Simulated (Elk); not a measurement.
Planning a run of Elk 11.2.3 (patched build) on BaF2 (Frankdicksonite). The input:

```
tasks
  320

xctype
  20

rgkmax
  8.5

gmaxvr
  18.0

lmaxapw
  10

lmaxo
  8

nxlo
  2

lorbcnd
  .true.

autolinengy
  .true.

tshift
  .false.

ngridk
  6 6 6

vkloff
  0.05 0.15 0.25

nempty
  10

swidth
  0.00551

scissor
  0.10286

gmaxrf
  1.5

wplot
  374 100 0
  0.0 0.6881

optcomp
  1 1
  2 2
  3 3

fxctype
  210

sppath
  './'

avec
  0.0000000000 5.8582454726 5.8582454726
  5.8582454726 0.0000000000 5.8582454726
  5.8582454726 5.8582454726 0.0000000000

atoms
  2
  'Ba.in'
  1
  0.0000000000 0.0000000000 0.0000000000
  'F.in'
  2
  0.2500000000 0.2500000000 0.2500000000
  0.7500000000 0.7500000000 0.7500000000
```

```sh
OMP_NUM_THREADS=4 elk > log
```

Question: How long will it take on 4 threads of Arm Neoverse V2, shared host, and how much memory?

It took 32 s; on shared hardware allow 16 s to 64 s. Peak host memory was 0.2 GiB.

[Paths, hosts, dates, memory and timing lines, banners, echoed tables and standing remarks are left out of the program output.]

[Logs are printed without paths, hosts, clocks, repeated set-up lines and the standing remarks that a program may print on its own settings, such as how far it seeks lower states.]

[Runs of the session that timed out or met a known fault of the program may be left out.]

[Hosts, paths, dates, database ids (printed as entryN), source tags and the programs' standing remarks are cut or masked in the printed files.]
